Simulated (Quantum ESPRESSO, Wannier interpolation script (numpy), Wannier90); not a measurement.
# CoO: cost and accuracy of the Hall conductivities, part 3 of 4

Aim: repeat the whole chain for CoO with tighter settings, and see what each step buys.

Quantum ESPRESSO and Wannier90; PBE, plane waves, spinors with spin–orbit coupling; Wannier interpolation.

So far. Step 7 (Self-consistent run, Quantum ESPRESSO): The run ends ferromagnetic, in the typed pattern. Step 7 (Self-consistent run, Quantum ESPRESSO): Against the run before, the free energy moves by -162 meV an atom.

### 9. Interpolation on dense meshes

Level of this step: Wannier interpolation of PBE plane-wave DFT on spinors with spin-orbit coupling, PseudoDojo norm-conserving fully relativistic potentials; rigid bands, intrinsic parts; majority spin along the axis (Wannier interpolation script (numpy)).

The same sums are made on Wannier90's model.

berry.in

```
seed = w
model = wannier90
reduce_mesh = true
fermi_energy = 14.34625
temperature = 200
threads = 4
electrons = 15
moments = -0.000 0.000 2.511  0.000 0.000 0.342
meshes = 42 42 42  90 90 90  132 132 132
outer_window = -6.16 35.76
frozen_window = -6.16 15.74
broadening = 0.05
plane = -0.5 -0.0 -0.5  1 0 0  0 0 1
plane_points = 61
node_window = 0.2
node_mesh = 14
```

Run with:

```
> python berry.py berry.in
```

Log:

```text
Wannier interpolation of Berry-phase quantities

 bands 32, functions 20, k-points 216 (6 6 6), neighbours 12
 states in the outer window: 26 to 31; frozen: 16 to 19
 subspace: Omega_I = 11.6452 A^2 [...]; least singular value of the projections 3.51e-01; [...]; share on the trial orbitals 0.9919
 total spread 14.6550 A^2
   n      centre (A)                     spread (A^2)
   1    0.0000    0.0000    0.0000     1.9109
   2    0.0000    0.0000    0.0000     1.9632
   3    0.0000    0.0000    0.0000     0.4444
   4    0.0000    0.0000    0.0000     0.4796
   5    0.0000    0.0000    0.0000     0.4873
   6    0.0000    0.0000    0.0000     0.5438
[...]
sums are averaged over 16 operations of the point group (8 with time reversal)
 Fermi level of the model for 15 electrons at 200 K: 14.3499 eV (+4 meV from the typed one)
 model ready after 8 s

 anomalous Hall conductivity at the Fermi level (S/cm)
   mesh            T = 0: yz          zx          xy    |  T: yz          zx          xy       seconds   points summed
   42   42   42          0.0         0.0      -882.9  |         0.0         0.0      -822.6      14.5     74088
   90   90   90          0.0         0.0      -883.8  |         0.0         0.0      -822.7      11.8     62208
  132  132  132          0.0         0.0      -885.6  |         0.0         0.0      -823.0      34.5    180144
 mesh 42 42 42: spin Hall z:xy x:yz y:zx    -415.1      30.3      24.0; orbital    -959.2   -1055.8   -1067.0; Nernst   0.000   0.000   2.427
 mesh 90 90 90: spin Hall z:xy x:yz y:zx    -415.1      30.4      24.0; orbital    -959.1   -1055.7   -1066.8; Nernst   0.000   0.000   2.424
 mesh 132 132 132: spin Hall z:xy x:yz y:zx    -415.2      30.3      24.0; orbital    -959.3   -1055.7   -1066.9; Nernst   0.000   0.000   2.419
 largest part removed by the averaging on the shifted mesh 42 42 42 (noise of model and mesh): ahc 1, shc 0, ohc 3

 at the Fermi level, T = 200 K: states below 15.000, density of states 3.379 /eV a cell
 anomalous Nernst conductivity yz zx xy (A/(m K)):     0.000     0.000     2.419
 plasma energies xx yy zz (eV):    2.218    2.218    2.402
 spin moment of the model (muB):    0.000    0.000    2.985
 orbital moment about the atoms (muB):   0.0000   0.0000   0.2085
 spin Hall conductivity ((hbar/e) S/cm); rows current, columns field
   x         0.0        0.0        0.0
             0.0        0.0       30.3
             0.0      -24.0        0.0
   y         0.0        0.0      -30.3
             0.0        0.0        0.0
            24.0        0.0        0.0
   z         0.0     -415.2        0.0
           415.2        0.0        0.0
             0.0        0.0        0.0
 orbital (atom-centred) Hall conductivity ((hbar/e) S/cm); rows current, columns field
   x         0.0        0.0        0.0
             0.0        0.0    -1055.7
             0.0     1066.9        0.0
   y         0.0        0.0     1055.7
             0.0        0.0        0.0
         -1066.9        0.0        0.0
   z         0.0     -959.3        0.0
           959.3        0.0        0.0
             0.0        0.0        0.0
[...]
curvature map on 61 x 61 points: largest |Omega| x y z (A^2)      110.8      110.8      105.7

 touching points of neighbouring bands within 0.2 eV: 28 found (5 s; the search isn't exhaustive)
    k (fractional)              lower band  E-EF (eV)  Chern number
   0.0007  -0.0007   0.2148       15      -0.149 line or unresolved
   0.1155   0.1155   0.3845       15       0.105 line or unresolved
  -0.2123   0.2123  -0.1138       15      -0.195 line or unresolved
   0.2123  -0.2123  -0.1138       15      -0.195 line or unresolved
  -0.3845  -0.3845  -0.1155       15       0.105 line or unresolved
   0.0020  -0.0020  -0.2142       15      -0.152 line or unresolved
  -0.1155  -0.1155  -0.3845       15       0.105 line or unresolved
   0.3845   0.3845   0.1155       15       0.105 line or unresolved
   0.2147  -0.2147  -0.0009       15      -0.150 line or unresolved
  -0.2147   0.2147  -0.0009       15      -0.150 line or unresolved
  -0.2235   0.2235  -0.2575       15      -0.039 line or unresolved
   0.2235  -0.2235  -0.2575       15      -0.039 line or unresolved
  -0.1321   0.1321  -0.2379       15      -0.099 line or unresolved
   0.1321  -0.1321  -0.2379       15      -0.099 line or unresolved
  -0.2141   0.2141   0.0021       15      -0.152 line or unresolved
   0.2141  -0.2141   0.0021       15      -0.152 line or unresolved
   0.1332  -0.1332   0.2391       15      -0.095 line or unresolved
  -0.1332   0.1332   0.2391       15      -0.095 line or unresolved
   0.2619  -0.2619   0.1658       15      -0.030 line or unresolved
  -0.2619   0.2619   0.1658       15      -0.030 line or unresolved
  -0.2643   0.2643  -0.1752       15      -0.025 line or unresolved
   0.2643  -0.2643  -0.1752       15      -0.025 line or unresolved
   0.0254   0.0253  -0.0254       17       0.052 line or unresolved
  -0.1562   0.1562   0.2578       15      -0.040 line or unresolved
   0.1562  -0.1562   0.2578       15      -0.040 line or unresolved
   0.0040  -0.0040   0.2123       15      -0.160 line or unresolved
  -0.2378   0.2378   0.2486       15      -0.044 line or unresolved
   0.2378  -0.2378   0.2486       15      -0.044 line or unresolved

 done after 76 s
```

The job ended after 77 s (4 threads of Arm Neoverse V2, shared host; peak memory 0.31 GiB).

The model follows the run's bands within 1.39 eV of the Fermi energy to 8.6 meV r.m.s. and 59 meV at worst, inside the 50 and 400 meV that were set as limits.

On the meshes from coarse to fine the Hall conductivity along the spin axis at 200 K reads -823, -823 and -823 S/cm. The last step changes it by under 1 %, so at the Fermi energy the sum has settled for this model.

On the meshes from coarse to fine the spin Hall component z:xy at 200 K reads -415, -415 and -415 (hbar/e) S/cm. The last step changes it by under 1 %, so at the Fermi energy the sum has settled for this model.

### 10. Self-consistent run, Quantum ESPRESSO

The chain is run anew with the cutoff, the self-consistent mesh and the Wannier mesh raised together, so their effects aren't told apart.

Starting order: parallel moments, majority spin along (0.00, 0.00, 1.00).

scf.in

```
&control
  calculation = 'scf', prefix = 'w', outdir = './tmp', pseudo_dir = './pseudo'
/
&system
  ibrav = 0, nat = 2, ntyp = 2
  ecutwfc = 96
  occupations = 'smearing', smearing = 'fd', degauss = 0.003675
  nbnd = 31
  noncolin = .true., lspinorb = .true.
  starting_magnetization(1) = 0.265, angle1(1) = 0.0000, angle2(1) = 0.0000
/
&electrons
  conv_thr = 1e-09, mixing_beta = 0.4, mixing_mode = 'plain', electron_maxstep = 100
/
CELL_PARAMETERS angstrom
 -1.50800000 1.50800000 2.10724754
 1.50800000 -1.50800000 2.10724754
 1.50800000 1.50800000 -2.10724754
ATOMIC_SPECIES
 Co 1.0 Co.upf
 O 1.0 O.upf
ATOMIC_POSITIONS crystal
 Co 0.00000000 0.00000000 0.00000000
 O 0.50000000 0.50000000 0.00000000
K_POINTS automatic
 12 12 12 0 0 0
```

Run with:

```
> OMP_NUM_THREADS=1 mpirun -n 4 pw.x -nk 4 -in scf.in > scf.out
```

Log:

```text
[excerpt: banner, timings and solver notes left out]
[banner, memory and clock lines left out]
     bravais-lattice index     =            0
     lattice parameter (alat)  =       5.6656  a.u.
     unit-cell volume          =     129.3525 (a.u.)^3
     number of atoms/cell      =            2
     number of atomic types    =            2
     number of electrons       =        23.00
[...]
xc contribution           =     -64.46959232 Ry
     ewald contribution        =    -213.29243586 Ry
     total magnetization       =    -0.00    -0.00     2.97 Bohr mag/cell
     absolute magnetization    =     2.99 Bohr mag/cell
     convergence has been achieved in  13 iterations
     XML data file, charge density, pseudopotentials, collected wavefunctions
                                        0.00s GPU  (    2036 calls)
                                        0.00s GPU  (    2036 calls)
[key lines of the parts left out:]
!    total energy              =    -339.02500616 Ry
the Fermi energy is    14.3466 ev
```

It took 97 s on 4 MPI ranks; 6.5 min of CPU time.

This step gave:

```
Fermi energy           : 14.35 eV
magnetization          : 0, 0, 2.97 μB
absolute magnetization : 2.99 μB
```

The run ends ferromagnetic, in the typed pattern.

Against the run before, the free energy moves by -15 meV an atom.

### 11. Wannier90

Wannier90 is run for this member, with no localisation steps.

w.win

```
num_wann = 20
num_bands = 32
exclude_bands = 1-8
dis_win_max = 35.86
dis_froz_max = 15.74
dis_num_iter = 40
dis_conv_tol = 1e-7
dis_mix_ratio = 0.8
num_iter = 0
conv_tol = 1e-6
conv_window = 4
num_print_cycles = 50
guiding_centres = true
spinors = true
spn_formatted = true
write_u_matrices = true
begin projections
f=0.000000,0.000000,0.000000:s;d
f=0.500000,0.500000,0.000000:s;p
end projections
begin unit_cell_cart
ang
 -1.50800000 1.50800000 2.10724754
 1.50800000 -1.50800000 2.10724754
 1.50800000 1.50800000 -2.10724754
end unit_cell_cart
begin atoms_frac
Co 0.00000000 0.00000000 0.00000000
O 0.50000000 0.50000000 0.00000000
end atoms_frac
mp_grid = 8 8 8
begin kpoints
 0.0000000000 0.0000000000 0.0000000000
 0.0000000000 0.0000000000 0.1250000000
 0.0000000000 0.0000000000 0.2500000000
 ... (the rest of the uniform mesh)
end kpoints
```

Run with:

```
> OMP_NUM_THREADS=1 mpirun -n 4 wannier90.x w > wannier90.out
```

Log:

```text
[excerpt: banners, tables of k-points and intermediate centres left out]
                                    SYSTEM
                                    ------
                              Lattice Vectors (Ang)
                    a_1    -1.508000   1.508000   2.107248
                    a_2     1.508000  -1.508000   2.107248
                    a_3     1.508000   1.508000  -2.107248
                   Unit Cell Volume:      19.16806  (Ang^3)
                        Reciprocal-Space Vectors (Ang^-1)
                    b_1     0.000000   2.083284   1.490851
[...]
 All done: wannier90 exiting
```

Wannier90's subspace iteration was stopped at its cap, which is common practice; the check of the interpolation is the first test of the model.

This step gave:

```yaml
gauge_invariant_spread: 11.92 Å²
diagonal_spread: 6.27e-6 Å²
off_diagonal_spread: 3.058 Å²
total_spread: 14.98 Å²
```

Interpolated by postw90 (geninterp) along a path through the zone, the model misses the run's bands near the Fermi energy by 4.5 meV r.m.s. (26 meV at most).

(Part 3 of 4 ends here.)

[Logs and program files are shortened in this print: banners, set-up blocks, solver, clock and traceback lines can be left out without a mark of their own.]

[Logs are printed without paths, hosts, clocks, repeated set-up lines and the standing remarks that a program may print on its own settings, such as how far it seeks lower states.]

[Hosts, paths, dates, database ids (printed as entryN), source tags and the programs' standing remarks are cut or masked in the printed files.]

[Where a cell is said to come from a database of computed structures, the database is the Materials Project.]

[Lattice constants of own cells that a recipe calls measured were typed without a cited source.]

[This study's Quantum ESPRESSO runs used version 7.5.]
